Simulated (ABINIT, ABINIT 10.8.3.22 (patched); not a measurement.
**How the form of the self-energy moves the gap of Ca2Pb (Fm-3m)**

Wanted: the gap of Ca2Pb (Fm-3m) under several approximations, with cost.

Program: ABINIT 10.8.3.22 (patched build). Level of theory: LDA and many-body steps on it, plane waves. Results are calculated unless marked as measured.

**1. Set-up**

It takes space group Fm-3m (No. 225, cubic). Conventional cell: a = 7.603 Å, b = 7.603 Å, c = 7.603 Å, α = 90.00°, β = 90.00°, γ = 90.00°. Nearest to Ca lie 4 Pb at 3.29 Å. Nearest to Pb lie 8 Ca at 3.29 Å. Farther neighbours are not listed.

The cell and positions are those that the Materials Project relaxed with its own functionals (PBE, PBE+U or r2SCAN), kept fixed. Spin-orbit coupling is left out unless a step names it.

**2. Empty states on the mesh, 2×2×2 mesh, 107 bands**

This step: ABINIT 10.8.3.22 (patched build); DFT, LDA, plane waves, norm-conserving pseudopotentials.

The sums over transitions need many empty states on a uniform mesh; this step solves for them.

run.abi reads:

```
acell 3*1.0 Angstrom
rprim 
  0.000000000000 3.801573480000 3.801573480000
  3.801573480000 0.000000000000 3.801573480000
  3.801573480000 3.801573480000 0.000000000000
ntypat 2
znucl 20 82
natom 3
typat 1 1 2
xred 
  0.750000000000 0.750000000000 0.750000000000
  0.250000000000 0.250000000000 0.250000000000
  0.000000000000 0.000000000000 0.000000000000
pp_dirpath "pseudos"
pseudos "Ca.upf, Pb.upf"
ecut 30
ngkpt 2 2 2
nshiftk 1
shiftk 0 0 0
kptopt 1
chksymbreak 0
iscf -2
irdden 1
istwfk *1
nband 107
nbdbuf 8
tolwfr 1e-09
nstep 60
prtvol 0
indata_prefix "in"
outdata_prefix "out"
tmpdata_prefix "tmp"
```

Launch:

```bash
$ abinit run.abi > log
```

Numbers of over 12 decimals in the logs are rounded to 6 here.

The program printed:

```text
.Version 10.8.3.22 of ABINIT. v10.8.2 released Aug 2026.

 Symmetries : space group Fm -3 m (#225); Bravais cF (face-center cubic)
[... echo of the input left out ...]
== DATASET  1 ==================================================================
-   mpi_nproc: 1, omp_nthreads: -1 (-1 if OMP is not activated)

--- !DatasetInfo
iteration_state: {dtset: 1, }
dimensions: {natom: 3, nkpt: 3, mband: 107, nsppol: 1, nspinor: 1, nspden: 1, mpw: 5817, }
cutoff_energies: {ecut:  30.0, pawecutdg:  -1.0, }
[...]
1.55188    1.55188    1.57461    1.57461    1.57461    1.59073    1.65822    1.65822
   1.65822    1.70465    1.70465    1.72686    1.72686    1.72688    1.72867    1.73296
   1.73296    1.73338    1.74195
 prteigrs : prtvol=0 or 1, do not print more k-points.

== END DATASET(S) ==============================================================
================================================================================

 -outvars: echo values of variables after computation  --------
            nband         107
             nkpt           3
          spgroup         225
 [... the other variables as echoed above ...]

 Calculation completed.
```

Wall time 75 s (1 MPI rank of Arm Neoverse V1, shared host); peak memory 0.1 GiB.

Numbers from this step:

```
gap                                                           : 0.6721 eV
k of the valence top                                          : 0.5, 0, 0
k of the conduction bottom                                    : 0.5, 0.5, 0
least direct gap                                              : 0.7222 eV
k points computed                                             : 3
lowest point of the top converged band, above the valence top : 40.03 eV
```

On this mesh the gap is 0.672 eV.

The density comes from a self-consistent run that is not shown.

**3. Screening, 2×2×2 mesh, 99 bands, screening to 122.5 eV**

The RPA dielectric matrix is built and inverted for each q.

This step: RPA screening on LDA, plane waves, norm-conserving pseudopotentials.

Edit run.abi of step 2 so:

```diff
@@ -21,10 +21,11 @@
 chksymbreak 0
-iscf -2
-irdden 1
 istwfk *1
-nband 107
-nbdbuf 8
-tolwfr 1e-09
-nstep 60
-prtvol 0
+occopt 1
+irdwfk 1
+optdriver 3
+nband 99
+ecuteps 4.5
+inclvkb 2
+awtr 1
+symchi 1
 indata_prefix "in"
```

Launch:

```bash
$ abinit run.abi > log
```

The program printed:

```text
.Version 10.8.3.22 of ABINIT. v10.8.2 released Aug 2026.

 Symmetries : space group Fm -3 m (#225); Bravais cF (face-center cubic)
[... echo of the input left out ...]
== DATASET  1 ==================================================================
-   mpi_nproc: 1, omp_nthreads: -1 (-1 if OMP is not activated)

--- !DatasetInfo
iteration_state: {dtset: 1, }
dimensions: {natom: 3, nkpt: 3, mband: 99, nsppol: 1, nspinor: 1, nspden: 1, mpw: 5817, }
cutoff_energies: {ecut:  30.0, pawecutdg:  -1.0, }
electrons: {nelect:   3.40000000E+01, charge:   0.00000000E+00, occopt:   1.00000000E+00, tsmear:   1.00000000E-02, }

 SCREENING: Calculation of the susceptibility and dielectric matrices

 Based on a program developped by R.W. Godby, V. Olevano, G. Onida, and L. Reining.
 Incorporated in ABINIT by V. Olevano, G.-M. Rignanese, and M. Torrent.
.Using double precision arithmetic ; gwpc =  8

[... cell and pseudopotentials left out ...]
--------------------------------------------------------------------------------

 ==== K-mesh for the wavefunctions ====
 Number of points in the irreducible wedge :     3
[... list of points left out ...]
 Together with 48 symmetry operations and time-reversal symmetry
 yields     8 points in the full Brillouin Zone.

 ==== Q-mesh for the screening function ====
 Number of points in the irreducible wedge :     3
[... list of points left out ...]
 Together with 48 symmetry operations and time-reversal symmetry
 yields     8 points in the full Brillouin Zone.

 setmesh: FFT mesh size selected  =    36x   36x   36
          total number of points  =        46656

 vcoul_init : cutoff-mode = AUXILIARY_FUNCTION
 q-points for optical limit:   1
     1)      0.000010    0.000020    0.000030

- screening: taking advantage of time-reversal symmetry
- Maximum band index for partially occupied states nbvw = 17
- Remaining bands to be divided among processors   nbcw = 82
- Number of bands treated by each node ~82

 Number of electrons calculated from density =   34.0000; Expected =   34.0000
 average of density, n =  0.045852
 r_s =    1.7332
 omega_plasma =   20.6555 [eV]

 calculating chi0 at frequencies [eV] :
  1    0.000000E+00    0.000000E+00
  2    0.000000E+00    2.065555E+01

--------------------------------------------------------------------------------
  q-point number  1        q = ( 0.000000, 0.000000, 0.000000) [r.l.u.]
--------------------------------------------------------------------------------
[... chi0 elements left out ...]
 For q-point:  0.000010 0.000020 0.000030
  dielectric constant =  56.9336
  dielectric constant without local fields =  74.3502

  Average fulfillment of the sum rule on Im[epsilon] for q-point    1 :     60.86  [%]
[... wings left out ...]
  q-point number  2        q = ( 0.500000, 0.000000, 0.000000) [r.l.u.]
--------------------------------------------------------------------------------
[... chi0 elements left out ...]
  Average fulfillment of the sum rule on Im[epsilon] for q-point    2 :     69.41  [%]

 [... 1 further q-points ...]
```

It took 25 s on 1 MPI rank; peak memory 0.34 GiB.

This step gave:

| Item | Value |
| --- | --- |
| ε∞ with local fields, on this mesh, along the program's q direction | 56.93 |
| the same without local fields | 74.35 |
| plasma frequency | 20.66 eV |
| plane waves in the screening matrix | 331 |

Local fields lower ε∞ by 23 %. On a Γ-centred mesh this coarse the value itself is usually too large, while a short band sum pulls it down.

**4. G0W0, Godby-Needs plasmon pole**

The self-energy is evaluated for the states that the input lists, and the levels follow from it, in one-shot runs by the linearised quasiparticle equation.

This step: G0W0 on LDA, plane waves, norm-conserving pseudopotentials.

Edit run.abi of step 3 so:

```diff
@@ -24,8 +24,19 @@
 irdwfk 1
-optdriver 3
+optdriver 4
 nband 99
+gwcalctyp 0
+ecutsigx 30
+symsigma 1
+nkptgw 3
+kptgw 
+  0.5000000000 0.0000000000 0.0000000000
+  0.5000000000 0.5000000000 0.0000000000
+  0.0000000000 0.0000000000 0.0000000000
+bdgw 
+  16 20
+  16 19
+  15 20
 ecuteps 4.5
-inclvkb 2
-awtr 1
-symchi 1
+irdscr 1
+ppmodel 1
 indata_prefix "in"
```

Launch:

```bash
$ abinit run.abi > log
```

The program printed:

```text
.Version 10.8.3.22 of ABINIT. v10.8.2 released Aug 2026.

 Symmetries : space group Fm -3 m (#225); Bravais cF (face-center cubic)
[... echo of the input left out ...]
== DATASET  1 ==================================================================
-   mpi_nproc: 1, omp_nthreads: -1 (-1 if OMP is not activated)

--- !DatasetInfo
iteration_state: {dtset: 1, }
dimensions: {natom: 3, nkpt: 3, mband: 99, nsppol: 1, nspinor: 1, nspden: 1, mpw: 5817, }
cutoff_energies: {ecut:  30.0, pawecutdg:  -1.0, }
electrons: {nelect:   3.40000000E+01, charge:   0.00000000E+00, occopt:   1.00000000E+00, tsmear:   1.00000000E-02, }

 SIGMA: Calculation of the GW corrections

 Based on a program developped by R.W. Godby, V. Olevano, G. Onida, and L. Reining.
 Incorporated in ABINIT by V. Olevano, G.-M. Rignanese, and M. Torrent.
.Using double precision arithmetic ; gwpc =  8

[... cell and pseudopotentials left out ...]
--------------------------------------------------------------------------------

 ==== K-mesh for the wavefunctions ====
 Number of points in the irreducible wedge :     3
[... list of points left out ...]
 Together with 48 symmetry operations and time-reversal symmetry
 yields     8 points in the full Brillouin Zone.

 ==== Q-mesh for screening function ====
 Number of points in the irreducible wedge :     3
[... list of points left out ...]
 Together with 48 symmetry operations and time-reversal symmetry
 yields     8 points in the full Brillouin Zone.

 vcoul_init : cutoff-mode = AUXILIARY_FUNCTION
 q-points for optical limit:   1
     1)      0.000010    0.000020    0.000030
 setmesh: FFT mesh size selected  =    50x   50x   50
          total number of points  =       125000

 Number of electrons calculated from density =   34.0000; Expected =   34.0000
 average of density, n =  0.045852
 r_s =    1.7332
 omega_plasma =   20.6555 [eV]

 === KS Band Gaps ===
  >>>> For spin  1
   Minimum direct gap =   0.7222 [eV], located at k-point      :   0.5000  0.5000  0.0000
   Fundamental gap    =   0.6721 [eV], Top of valence bands at :   0.5000  0.0000  0.0000
                                       Bottom of conduction at :   0.5000  0.5000  0.0000
 SIGMA fundamental parameters:
 PLASMON POLE MODEL  1
 number of plane-waves for SigmaX                 5817
 number of plane-waves for SigmaC and W            331
 number of plane-waves for wavefunctions          5817
 number of bands                                    99
 number of independent spin polarizations            1
 number of spinorial components                      1
 number of k-points in IBZ                           3
 number of q-points in IBZ                           3
 number of symmetry operations                      48
 number of k-points in BZ                            8
 number of q-points in BZ                            8
 number of frequencies for dSigma/dE                 9
 frequency step for dSigma/dE [eV]                0.25
 number of omega for Sigma on real axis              0
 max omega for Sigma on real axis  [eV]           0.00
 zcut for avoiding poles [eV]                     0.10

 EPSILON^-1 parameters (SCR file):
 dimension of the eps^-1 matrix on file            331
 dimension of the eps^-1 matrix used               331
 number of plane-waves for wavefunctions          5817
 number of bands                                    99
 number of q-points in IBZ                           3
 number of frequencies                               2
 number of real frequencies                          1
 number of imag frequencies                          1

 matrix elements of self-energy operator (all in [eV])

 Perturbative Calculation

--- !SelfEnergy_ee
iteration_state: {dtset: 1, }
kpoint     : [   0.500,    0.000,    0.000, ]
spin       : 1
KS_gap     :    2.080
QP_gap     :    2.742
Delta_QP_KS:    0.662
data: !SigmaeeData |
     Band     E0 <VxcDFT>   SigX SigC(E0)      Z dSigC/dE  Sig(E)    E-E0       E
       16   3.272 -10.570 -11.729   1.114   0.779  -0.284 -10.605  -0.035   3.237
       17   3.272 -10.570 -11.729   1.114   0.779  -0.284 -10.605  -0.035   3.237
       18   5.351  -9.165  -4.494  -3.864   0.778  -0.285  -8.538   0.628   5.979
       19   5.525 -10.666  -5.051  -4.259   0.762  -0.312  -9.633   1.033   6.558
       20   5.525 -10.666  -5.051  -4.259   0.762  -0.312  -9.633   1.033   6.558

--- !SelfEnergy_ee
iteration_state: {dtset: 1, }
kpoint     : [   0.500,    0.500,    0.000, ]
spin       : 1
KS_gap     :    0.722
QP_gap     :    1.508
Delta_QP_KS:    0.786
data: !SigmaeeData |
     Band     E0 <VxcDFT>   SigX SigC(E0)      Z dSigC/dE  Sig(E)    E-E0       E
       16   3.222  -9.967 -11.595   1.279   0.782  -0.279 -10.240  -0.273   2.948
[...]
--- !SelfEnergy_ee
iteration_state: {dtset: 1, }
kpoint     : [   0.000,    0.000,    0.000, ]
spin       : 1
KS_gap     :    1.100
QP_gap     :    1.473
Delta_QP_KS:    0.373
data: !SigmaeeData |
     Band     E0 <VxcDFT>   SigX SigC(E0)      Z dSigC/dE  Sig(E)    E-E0       E
[...]
18   4.156  -8.714  -4.718  -3.430   0.792  -0.263  -8.266   0.447   4.604
       19   5.088 -11.732  -5.682  -4.343   0.757  -0.321 -10.440   1.293   6.381
       20   5.088 -11.732  -5.682  -4.343   0.757  -0.321 -10.440   1.293   6.381

 New Fermi energy :        1.413643E-01 Ha ,    3.846718E+00 eV

 === QP Band Gaps ===
  >>>> For spin  1
   Minimum direct gap =   1.4731 [eV], located at k-point      :   0.0000  0.0000  0.0000
   Fundamental gap    =   1.2190 [eV], Top of valence bands at :   0.5000  0.0000  0.0000
                                       Bottom of conduction at :   0.5000  0.5000  0.0000

== END DATASET(S) ==============================================================
================================================================================

 -outvars: echo values of variables after computation  --------
           etotal      0.0000000000E+00
            nband          99
             nkpt           3
          spgroup         225
 [... the other variables as echoed above ...]

 Calculation completed.
```

It took 33 s on 1 MPI rank; peak memory 0.36 GiB.

Numbers from this step:

| Property | Result |
| --- | --- |
| G0W0 gap on the points computed | 1.219 eV |
| starting gap on the mesh | 0.6721 eV |
| k of the valence top | 0.5, 0, 0 |
| k of the conduction bottom | 0.5, 0.5, 0 |
| Z at the valence top | 0.779 |
| Z at the conduction bottom | 0.786 |
| least direct G0W0 gap on the computed points | 1.473 eV |

The gap on the mesh goes from 0.67 eV to 1.22 eV, a correction of +0.55 eV.

**5. G0W0, Hybertsen-Louie plasmon pole**

Edit run.abi of step 4 so:

```diff
@@ -40,3 +40,3 @@
 irdscr 1
-ppmodel 1
+ppmodel 2
 indata_prefix "in"
```

Launch:

```bash
$ abinit run.abi > log
```

The program printed:

```text
.Version 10.8.3.22 of ABINIT. v10.8.2 released Aug 2026.

 Symmetries : space group Fm -3 m (#225); Bravais cF (face-center cubic)
[... echo of the input left out ...]
== DATASET  1 ==================================================================
-   mpi_nproc: 1, omp_nthreads: -1 (-1 if OMP is not activated)

--- !DatasetInfo
iteration_state: {dtset: 1, }
dimensions: {natom: 3, nkpt: 3, mband: 99, nsppol: 1, nspinor: 1, nspden: 1, mpw: 5817, }
cutoff_energies: {ecut:  30.0, pawecutdg:  -1.0, }
electrons: {nelect:   3.40000000E+01, charge:   0.00000000E+00, occopt:   1.00000000E+00, tsmear:   1.00000000E-02, }

 SIGMA: Calculation of the GW corrections

 Based on a program developped by R.W. Godby, V. Olevano, G. Onida, and L. Reining.
 Incorporated in ABINIT by V. Olevano, G.-M. Rignanese, and M. Torrent.
.Using double precision arithmetic ; gwpc =  8

[... cell and pseudopotentials left out ...]
--------------------------------------------------------------------------------

 ==== K-mesh for the wavefunctions ====
 Number of points in the irreducible wedge :     3
[... list of points left out ...]
 Together with 48 symmetry operations and time-reversal symmetry
 yields     8 points in the full Brillouin Zone.

 ==== Q-mesh for screening function ====
 Number of points in the irreducible wedge :     3
[... list of points left out ...]
 Together with 48 symmetry operations and time-reversal symmetry
 yields     8 points in the full Brillouin Zone.

 vcoul_init : cutoff-mode = AUXILIARY_FUNCTION
 q-points for optical limit:   1
     1)      0.000010    0.000020    0.000030
 setmesh: FFT mesh size selected  =    50x   50x   50
          total number of points  =       125000

 Number of electrons calculated from density =   34.0000; Expected =   34.0000
[...]
Perturbative Calculation

--- !SelfEnergy_ee
iteration_state: {dtset: 1, }
kpoint     : [   0.500,    0.000,    0.000, ]
spin       : 1
KS_gap     :    2.080
QP_gap     :    2.669
Delta_QP_KS:    0.589
data: !SigmaeeData |
     Band     E0 <VxcDFT>   SigX SigC(E0)      Z dSigC/dE  Sig(E)    E-E0       E
       16   3.272 -10.570 -11.729   0.946   0.828  -0.208 -10.746  -0.176   3.096
       17   3.272 -10.570 -11.729   0.946   0.828  -0.208 -10.746  -0.176   3.096
       18   5.351  -9.165  -4.494  -4.175   0.832  -0.202  -8.752   0.413   5.765
[...]
--- !SelfEnergy_ee
iteration_state: {dtset: 1, }
kpoint     : [   0.500,    0.500,    0.000, ]
spin       : 1
KS_gap     :    0.722
QP_gap     :    1.436
Delta_QP_KS:    0.714
data: !SigmaeeData |
     Band     E0 <VxcDFT>   SigX SigC(E0)      Z dSigC/dE  Sig(E)    E-E0       E
[...]
--- !SelfEnergy_ee
iteration_state: {dtset: 1, }
kpoint     : [   0.000,    0.000,    0.000, ]
spin       : 1
KS_gap     :    1.100
QP_gap     :    1.305
Delta_QP_KS:    0.204
data: !SigmaeeData |
     Band     E0 <VxcDFT>   SigX SigC(E0)      Z dSigC/dE  Sig(E)    E-E0       E
[...]
19   5.088 -11.732  -5.682  -4.448   0.827  -0.209 -10.407   1.326   6.414
       20   5.088 -11.732  -5.682  -4.448   0.827  -0.209 -10.407   1.326   6.414

 New Fermi energy :        1.343696E-01 Ha ,    3.656382E+00 eV

 === QP Band Gaps ===
  >>>> For spin  1
   Minimum direct gap =   1.3048 [eV], located at k-point      :   0.0000  0.0000  0.0000
   Fundamental gap    =   1.1208 [eV], Top of valence bands at :   0.5000  0.0000  0.0000
                                       Bottom of conduction at :   0.5000  0.5000  0.0000

== END DATASET(S) ==============================================================
================================================================================

 -outvars: echo values of variables after computation  --------
           etotal      0.0000000000E+00
            nband          99
             nkpt           3
          spgroup         225
 [... the other variables as echoed above ...]

 Calculation completed.
```

Run time: 33 s. Hardware: 1 MPI rank; peak memory 0.36 GiB.

This step gave:

```
G0W0 gap on the points computed              : 1.121 eV
starting gap on the mesh                     : 0.6721 eV
k of the valence top                         : 0.5, 0, 0
k of the conduction bottom                   : 0.5, 0.5, 0
Z at the valence top                         : 0.828
Z at the conduction bottom                   : 0.835
least direct G0W0 gap on the computed points : 1.305 eV
```

Against G0W0 in ABINIT (2×2×2 mesh, 99 bands, screening to 122.5 eV, Godby-Needs plasmon pole), the gap moves by −0.098 eV.

**6. G0W0, von der Linden-Horsch plasmon pole**

Edit run.abi of step 5 so:

```diff
@@ -40,3 +40,3 @@
 irdscr 1
-ppmodel 2
+ppmodel 3
 indata_prefix "in"
```

Launch:

```bash
$ abinit run.abi > log
```

The program printed:

```text
.Version 10.8.3.22 of ABINIT. v10.8.2 released Aug 2026.

 Symmetries : space group Fm -3 m (#225); Bravais cF (face-center cubic)
[... echo of the input left out ...]
== DATASET  1 ==================================================================
-   mpi_nproc: 1, omp_nthreads: -1 (-1 if OMP is not activated)

--- !DatasetInfo
iteration_state: {dtset: 1, }
dimensions: {natom: 3, nkpt: 3, mband: 99, nsppol: 1, nspinor: 1, nspden: 1, mpw: 5817, }
cutoff_energies: {ecut:  30.0, pawecutdg:  -1.0, }
[...]
Minimum direct gap =   1.4702 [eV], located at k-point      :   0.0000  0.0000  0.0000
   Fundamental gap    =   1.2102 [eV], Top of valence bands at :   0.5000  0.0000  0.0000
                                       Bottom of conduction at :   0.5000  0.5000  0.0000

== END DATASET(S) ==============================================================
================================================================================

 -outvars: echo values of variables after computation  --------
           etotal      0.0000000000E+00
            nband          99
             nkpt           3
          spgroup         225
 [... the other variables as echoed above ...]

 Calculation completed.
```

It took 14 s on 1 MPI rank; peak memory 0.36 GiB.

This step gave:

| Property | Result |
| --- | --- |
| G0W0 gap on the points computed | 1.210 eV |
| starting gap on the mesh | 0.6721 eV |
| k of the valence top | 0.5, 0, 0 |
| k of the conduction bottom | 0.5, 0.5, 0 |
| least direct G0W0 gap on the computed points | 1.471 eV |

Against G0W0 in ABINIT (2×2×2 mesh, 99 bands, screening to 122.5 eV, Godby-Needs plasmon pole), the gap moves by −0.009 eV.

(Part 1 of 2 ends here.)

[Paths, hosts, dates, memory and timing lines, banners, echoed tables and standing remarks are left out of the program output.]

[Logs are printed without paths, hosts, clocks, repeated set-up lines and the standing remarks that a program may print on its own settings, such as how far it seeks lower states.]

[Runs of the session that timed out or met a known fault of the program may be left out.]

[Hosts, paths, dates, database ids (printed as entryN), source tags and the programs' standing remarks are cut or masked in the printed files.]

[G0W0 gaps are taken among the corrected bands and points alone; a level outside them can change the order at an edge.]

[Where the unnamed code stands beside ABINIT at settings called matched, ABINIT's density can come from a denser mesh and the files from another edition; pairs whose starting gaps differed by over 0.03 eV were left out, so agreement reads better than it is.]
